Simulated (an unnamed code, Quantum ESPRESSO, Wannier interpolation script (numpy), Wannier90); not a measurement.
# Spin Hall response of SnSb, part 2 of 2

Wanted: a Wannier model of SnSb with spin–orbit coupling and its spin Hall conductivity.

Quantum ESPRESSO and Wannier90; PBE, plane waves, spinors with spin–orbit coupling; Wannier interpolation.

So far. Step 2 (The state with spin–orbit coupling): The run, held to time reversal, converged; its Fermi energy lies at 7.27 eV on this program's zero.

## Step 7: Check of the interpolation

Level of this step: PBE plane-wave DFT on spinors with spin-orbit coupling, PseudoDojo norm-conserving fully relativistic potentials; Wannier interpolation (Wannier90).

Before any sum the model is held against the path.

w.win

```
(the same file with)
geninterp = true
```

The run is started by

```console
$ OMP_NUM_THREADS=1 postw90.x w > geninterp.out
```

What it wrote:

```text
[excerpt: banners, tables of k-points and intermediate centres left out]
                                    SYSTEM
                                    ------
                              Lattice Vectors (Ang)
                    a_1     2.545606   1.469706   3.375766
                    a_2    -2.545606   1.469706   3.375766
                    a_3     0.000000  -2.939412   3.375766
                   Unit Cell Volume:      75.77835  (Ang^3)
                        Reciprocal-Space Vectors (Ang^-1)
                    b_1     1.234124   0.712522   0.620421
                    b_2    -1.234124   0.712522   0.620421
                    b_3     0.000000  -1.425043   0.620421
 *----------------------------------------------------------------------------*
 |   Site       Fractional Coordinate          Cartesian Coordinate (Ang)     |
 +----------------------------------------------------------------------------+
 | sn   1   0.35674   0.35674   0.35674   |   -0.00000  -0.00000   3.61281    |
 | sb   1   0.64326   0.64326   0.64326   |    0.00000  -0.00000   6.51448    |
 *----------------------------------------------------------------------------*
 *-------------------------------- POSTW90 -----------------------------------*
 |  Number of Wannier Functions               :                16             |
 |  Number of electrons per state             :                 1             |
 |  Scissor shift applied to conduction bands :             0.000             |
 |  Number of valence bands                   :       not defined             |
 |  Fermi energy (eV)                         :             0.000             |
 |  Output verbosity (1=low, 5=high)          :                 1             |
 |  Timing Level (1=low, 5=high)              :                 1             |
[... cut ...]
 *----------------------------------------------------------------------------*
 *----------------------------------------------------------------------------*
 *------------------------Generic Band Interpolation--------------------------*
 |  Compute Properties at given k-points      :                 T             |
 |  Calculate band gradients                  :                 F             |
 |  Write data into a single file             :                 T             |
 *----------------------------------------------------------------------------*
 *---------------------------------- K-MESH ----------------------------------*
 +----------------------------------------------------------------------------+
 |                    Distance to Nearest-Neighbour Shells                    |
 |                    ------------------------------------                    |
 |          Shell             Distance (Ang^-1)          Multiplicity         |
 |          -----             -----------------          ------------         |
 +----------------------------------------------------------------------------+
 | The b-vectors are chosen automatically                                     |
 | The following shells are used:                       1,  2                 |
 +----------------------------------------------------------------------------+
 |                        Shell   # Nearest-Neighbours                        |
 |                        -----   --------------------                        |
 |                          1               6                                 |
 |                          2               2                                 |
 +----------------------------------------------------------------------------+
 | Completeness relation is fully satisfied [Eq. (B1), PRB 56, 12847 (1997)]  |
 +----------------------------------------------------------------------------+
 |                  b_k Vectors (Ang^-1) and Weights (Ang^2)                  |
 |                  ----------------------------------------                  |
 |            No.         b_k(x)      b_k(y)      b_k(z)        w_b           |
 |            ---        --------------------------------     --------        |
 +----------------------------------------------------------------------------+
 |                           b_k Directions (Ang^-1)                          |
 |                           -----------------------                          |
 |            No.           x           y           z                         |
 |            ---        --------------------------------                     |
 +----------------------------------------------------------------------------+
 Reading restart information from file w.chk :
 written on   at 23:13:06 ... done
 *---------------------------------------------------------------------------*
 |                      Generic Band Interpolation routines                  |
 *---------------------------------------------------------------------------*
 |                                All done.                                  |
 *---------------------------------------------------------------------------*
 *===========================================================================*
 *===========================================================================*
 All done: postw90 exiting
```

Wannier model against the run's bands. The electronic bands at the labelled points (eV, zero at the Fermi level; # counts the bands kept):

```tsv
point	#5	#6	#7	#8	#9	#10	#11	#12
Γ	-1.24	-1.24	-0.33	-0.33	1.08	1.08	1.44	1.44
halfway	-1.94	-1.94	-1.63	-1.63	1.78	1.78	2.09	2.09
T	-2.71	-2.71	-2.36	-2.36	1.58	1.58	1.81	1.81
halfway	-2.79	-2.74	-1.30	-1.25	1.27	1.29	2.37	2.38
H2	-3.27	-3.26	0.01	0.11	1.61	1.65	3.61	3.76
halfway	-2.12	-2.10	0.33	0.43	1.09	1.11	3.21	3.26
H0	-3.27	-3.27	0.06	0.16	1.63	1.68	3.60	3.76
halfway	-2.41	-2.36	1.24	1.61	2.02	2.33	2.58	2.65
L	-1.25	-1.25	-0.91	-0.91	2.43	2.43	3.20	3.20
halfway	-1.21	-1.11	-0.69	-0.56	1.92	1.95	2.20	2.21
Γ	-1.24	-1.24	-0.33	-0.33	1.08	1.08	1.44	1.44
```

The same for DFT:

```tsv
point	#5	#6	#7	#8	#9	#10	#11	#12
Γ	-1.24	-1.24	-0.33	-0.33	1.08	1.08	1.44	1.44
T	-2.71	-2.71	-2.36	-2.36	1.58	1.58	1.81	1.81
H2	-3.34	-3.32	0.02	0.13	1.72	1.76	3.68	3.84
H0	-3.34	-3.32	0.02	0.13	1.72	1.76	3.68	3.84
L	-1.25	-1.25	-0.91	-0.91	2.43	2.43	2.88	2.88
Γ	-1.24	-1.24	-0.33	-0.33	1.08	1.08	1.44	1.44
```

This step gave:

```
miss along the path near the Fermi energy, r.m.s.  : 0.0582 eV
miss along the path near the Fermi energy, largest : 0.2563 eV
```

## Step 8: Sums over the zone

The spin Berry curvature peaks sharply where spin–orbit coupling splits states near the Fermi energy, so the sum is repeated on finer meshes, and a temperature smooths the occupation step.

A script takes Wannier90's subspace and gauge as they are, with no iterations of its own, and reads the exact spin matrices. Pairs of states closer than 0.02 eV are damped in the spin and orbital sums (the key broadening serves the optics alone). Meshes are rounded to multiples of the Wannier mesh, and the results are averaged over the point group, which imposes its zeros and equalities. 

berry.in

```
seed = w
model = wannier90
reduce_mesh = true
fermi_energy = 7.26520
temperature = 100
threads = 2
electrons = 9
meshes = 24 24 24  52 52 52  76 76 76
outer_window = -4.06 15.18
frozen_window = -4.06 9.7
broadening = 0.1
plane = -0.5 -0.0 -0.5  1 0 0  0 0 1
plane_points = 61
node_window = 0.2
node_mesh = 14
```

The run is started by

```console
$ python berry.py berry.in
```

What it wrote:

```text
Wannier interpolation of Berry-phase quantities

 bands 26, functions 16, k-points 64 (4 4 4), neighbours 8
 states in the outer window: 18 to 24; frozen: 10 to 14
 subspace: Omega_I = 30.2178 A^2 [...]; least singular value of the projections 4.56e-01; [...]; share on the trial orbitals 0.9639
 total spread 44.2987 A^2
   n      centre (A)                     spread (A^2)
   1    0.0000    0.0000    3.6231     1.8930
   2    0.0000    0.0000    3.6231     1.8930
   3    0.0000    0.0000    3.2838     3.4517
   4    0.0000    0.0000    3.2838     3.4517
   5    0.0000    0.1647    3.6996     3.2878
   6    0.0000    0.1647    3.6996     3.2878
[...]
sums are averaged over 12 operations of the point group (6 with time reversal)
 Fermi level of the model for 9 electrons at 100 K: 7.1513 eV (-114 meV from the typed one)
 model ready after 2 s

 anomalous Hall conductivity at the Fermi level (S/cm)
   mesh            T = 0: yz          zx          xy    |  T: yz          zx          xy       seconds   points summed
   24   24   24          0.0         0.0         0.0  |         0.0         0.0         0.0       3.7     13824
   52   52   52          0.0         0.0         0.0  |         0.0         0.0         0.0       3.9     14784
   76   76   76          0.0         0.0         0.0  |         0.0         0.0         0.0      11.3     42880
 mesh 24 24 24: spin Hall z:xy x:yz y:zx       1.6      24.6     177.8; orbital     111.9    -426.5    -291.9; Nernst   0.000   0.000   0.000
 mesh 52 52 52: spin Hall z:xy x:yz y:zx      14.7      58.5     195.7; orbital     116.4    -410.8    -289.0; Nernst   0.000   0.000   0.000
 mesh 76 76 76: spin Hall z:xy x:yz y:zx      23.7      74.8     179.5; orbital     113.9    -403.9    -291.7; Nernst   0.000   0.000   0.000
 largest part removed by the averaging on the shifted mesh 24 24 24 (noise of model and mesh): ahc 3, shc 63, ohc 13

 at the Fermi level, T = 100 K: states below 9.000, density of states 1.101 /eV a cell
[...]
plasma energies xx yy zz (eV):    5.267    5.267    3.454
[...]
spin Hall conductivity ((hbar/e) S/cm); rows current, columns field
   x      -119.0        0.0        0.0
             0.0      119.0       74.8
             0.0     -179.5        0.0
   y         0.0      119.0      -74.8
           119.0        0.0        0.0
           179.5        0.0        0.0
   z         0.0       23.7        0.0
           -23.7        0.0        0.0
             0.0        0.0        0.0
 orbital (atom-centred) Hall conductivity ((hbar/e) S/cm); rows current, columns field
   x      -214.6        0.0        0.0
             0.0      214.6     -403.9
             0.0      291.7        0.0
   y         0.0      214.6      403.9
           214.6        0.0        0.0
          -291.7        0.0        0.0
   z         0.0      113.9        0.0
          -113.9        0.0        0.0
             0.0        0.0        0.0
 Berry curvature dipole D_ab:   0.0000   0.0528   0.0000  -0.0528   0.0000   0.0000   0.0000   0.0000   0.0000

[...]
curvature map on 61 x 61 points: largest |Omega| x y z (A^2)       27.9       22.7       51.4

 touching points of neighbouring bands within 0.2 eV: 0 found (0 s; the search isn't exhaustive)
    k (fractional)              lower band  E-EF (eV)  Chern number

 done after 22 s
```

The job ended after 23 s (2 threads; peak memory 0.12 GiB).

The model misses the run's bands near the Fermi energy by more than 50 meV r.m.s. or 400 meV, so its sums are not taken as properties.

Numbers from this step:

| Item | Value |
| --- | --- |
| least singular value of the projections | 0.4562 |
| miss along the path near the Fermi energy, r.m.s. | 0.0582 eV |
| miss along the path near the Fermi energy, largest | 0.2563 eV |

## Step 9: Spin Hall conductivity by postw90

postw90 gives one component by its own formula, as a check of size and sign.

w.win

```
(the same file with)
berry = true
berry_task = shc
shc_method = qiao
berry_kmesh = 24 24 24
shc_alpha = 3
shc_beta = 1
shc_gamma = 2
kubo_adpt_smr = false
kubo_smr_fixed_en_width = 0.02
fermi_energy_min = 6.2652
fermi_energy_max = 8.2652
fermi_energy_step = 0.1
```

The run is started by

```console
$ OMP_NUM_THREADS=1 mpirun -n 2 postw90.x w > shc.out
```

What it wrote:

```text
[excerpt: banners, tables of k-points and intermediate centres left out]
                                    SYSTEM
                                    ------
                              Lattice Vectors (Ang)
                    a_1     2.545606   1.469706   3.375766
                    a_2    -2.545606   1.469706   3.375766
                    a_3     0.000000  -2.939412   3.375766
                   Unit Cell Volume:      75.77835  (Ang^3)
                        Reciprocal-Space Vectors (Ang^-1)
                    b_1     1.234124   0.712522   0.620421
                    b_2    -1.234124   0.712522   0.620421
                    b_3     0.000000  -1.425043   0.620421
 *----------------------------------------------------------------------------*
 |   Site       Fractional Coordinate          Cartesian Coordinate (Ang)     |
 +----------------------------------------------------------------------------+
 | sn   1   0.35674   0.35674   0.35674   |   -0.00000  -0.00000   3.61281    |
 | sb   1   0.64326   0.64326   0.64326   |    0.00000  -0.00000   6.51448    |
 *----------------------------------------------------------------------------*
 *-------------------------------- POSTW90 -----------------------------------*
 |  Number of Wannier Functions               :                16             |
 |  Number of electrons per state             :                 1             |
 |  Scissor shift applied to conduction bands :             0.000             |
 |  Number of valence bands                   :       not defined             |
 |  Fermi energy     :      21 steps from    6.265 to    8.265 eV             |
 |  Output verbosity (1=low, 5=high)          :                 1             |
 |  Timing Level (1=low, 5=high)              :                 1             |
[... cut ...]
 | Completeness relation is fully satisfied [Eq. (B1), PRB 56, 12847 (1997)]  |
 +----------------------------------------------------------------------------+
 |                  b_k Vectors (Ang^-1) and Weights (Ang^2)                  |
 |                  ----------------------------------------                  |
 |            No.         b_k(x)      b_k(y)      b_k(z)        w_b           |
 |            ---        --------------------------------     --------        |
 +----------------------------------------------------------------------------+
 |                           b_k Directions (Ang^-1)                          |
 |                           -----------------------                          |
 |            No.           x           y           z                         |
 |            ---        --------------------------------                     |
 +----------------------------------------------------------------------------+
 Reading restart information from file w.chk :
 written on   at 23:13:06 ... done
 Reading overlaps from w.mmn in get_AA_R
 Computed and read Wannier centres different. This can happen for guiding_centres=T
 Reading spin matrices from w.spn in get_SS_R : Created
 Reading spin matrices from w.spn in get_SHC_R : Created
 Reading overlaps from w.mmn in get_SHC_R
 Properties calculated in module  b e r r y
   * Spin Hall Conductivity
     Qiao's SHC (Phys.Rev.B 98.214402)
     Fermi energy scan
 Calculation started
   k-points       wall      diff
 Interpolation grid: 24 24 24
 Using fixed smearing
       fixed smearing width    0.020 eV
 Output data files related to Spin Hall conductivity:
   * w-shc-fermiscan.dat
 All done: postw90 exiting
```

T = 0 K, mesh [24, 24, 24]. Table of spin Hall conductivity, y:zx by shift of the Fermi energy, zero at the Fermi energy typed for the model:

```tsv
shift of the Fermi energy (eV)	spin Hall conductivity, y:zx ((hbar/e) S/cm)
-1.000	203
-0.900	196
-0.800	40.1
-0.700	274
-0.600	141
-0.500	181
-0.400	325
-0.300	185
-0.200	302
-0.100	90
0.000	182
0.100	58.4
0.200	58.2
0.300	42
0.400	35.4
0.500	27.1
0.600	16.7
0.700	12.7
0.800	10.7
0.900	1.4
1.000	-20.9
```

The scan is centred on the Fermi energy typed for the model. At zero temperature and on this coarse mesh it is a rough check.

## Step 10: Summary of results

```
Hall conductivities : none obtained
```

No Hall value is taken from this chain: the model missed its limits, as told above.

[Logs and program files are shortened in this print: banners, set-up blocks, solver, clock and traceback lines can be left out without a mark of their own.]

[Logs are printed without paths, hosts, clocks, repeated set-up lines and the standing remarks that a program may print on its own settings, such as how far it seeks lower states.]

[Hosts, paths, dates, database ids (printed as entryN), source tags and the programs' standing remarks are cut or masked in the printed files.]

[Where a cell is said to come from a database of computed structures, the database is the Materials Project.]

[Lattice constants of own cells that a recipe calls measured were typed without a cited source.]

[This study's Quantum ESPRESSO runs used version 7.5.]
